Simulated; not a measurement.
# Calculated records

```cif
data_si2mo
_symmetry_space_group_name_H-M 'P6_222'
_symmetry_Int_Tables_number 180
_cell_length_a 4.5855
_cell_length_b 4.5855
_cell_length_c 6.5798
_cell_angle_alpha 90.000
_cell_angle_beta 90.000
_cell_angle_gamma 120.000
_cell_volume 119.81
loop_
_atom_site_label
_atom_site_type_symbol
_atom_site_symmetry_multiplicity
_atom_site_Wyckoff_symbol
_atom_site_fract_x
_atom_site_fract_y
_atom_site_fract_z
_atom_site_occupancy
Mo1 Mo 3 d 0.50000 0.50000 0.83333 1
Si1 Si 6 j 0.16387 0.32775 0.50000 1
_calc_subject 'Effective band structure of MoSi2'
_calc_method 'DFT, r2SCAN, plane-wave PAW, default files, scalar-relativistic'
_calc_program 'unnamed code'
_calc_settings_of_one_run 'cutoff 500 eV, 12×12×6 k-mesh, Fermi-Dirac occupations, smearing width 0.05 eV, photon energies (21.2, 100, 1486.7, 5414.7) eV, gaussian fwhm 0.2 eV, lorentzian fwhm at zero 0.2 eV, lorentzian slope 0.03 eV per eV, sample temperature 300 K, light unpolarised, analyser angle 54.7 deg from the beam (unpolarised) or the polarisation (linear), emission gaussian fwhm 0.2 eV, DOS k mesh 12×12×8, DOS method tetrahedron, spectral half width 0.05 eV, supercell matrix ([2, 1, 0], [-1, 1, 0], [0, 0, 1]), paw'
_calc_cost '2 runs, 65 s in all on 4 threads of Arm Neoverse V2, shared host (the runs of this entry)'
_calc_notes 'Semilocal Kohn–Sham gaps are too small.'
_calc_least_gap_of_the_main_run_on_its_meshes_and_path '0.16 eV'
_calc_valence_top_among_the_solved_points '0.00 eV, weight 0.38 at (0.83, 0.33, 0.50) of the small cell's zone'
_calc_conduction_bottom_among_the_solved_points '0.16 eV, weight 0.42 at (0.50, 0.00, 0.00) of the small cell's zone'
_calc_weight_of_the_stored_levels_near_the_edges_6_ev_each_way_at_most_held_by_levels_of_under_half_a_state '77 %, in 18.0 levels a point'
_calc_strongest_listed_peak_within_13_ev_of_the_zero_at_1486p7_ev '3.3 eV binding, mostly Mo 4d'
_calc_strongest_listed_peak_within_13_ev_of_the_zero_at_21p2_ev '3.3 eV binding, mostly Mo 4d'
_calc_mo_4d_centre_of_the_filled_part '-3.89 eV (5.7 states an atom)'
```

[Logs are printed without paths, hosts, clocks, repeated set-up lines and the standing remarks that a program may print on its own settings, such as how far it seeks lower states.]

[Hosts, paths, dates, database ids (printed as entryN), source tags and the programs' standing remarks are cut or masked in the printed files.]

[Maps of the electrostatic potential energy from the program leave out the sawtooth potential of an applied field or a dipole correction, so their vacuum need not be flat; work functions include it.]
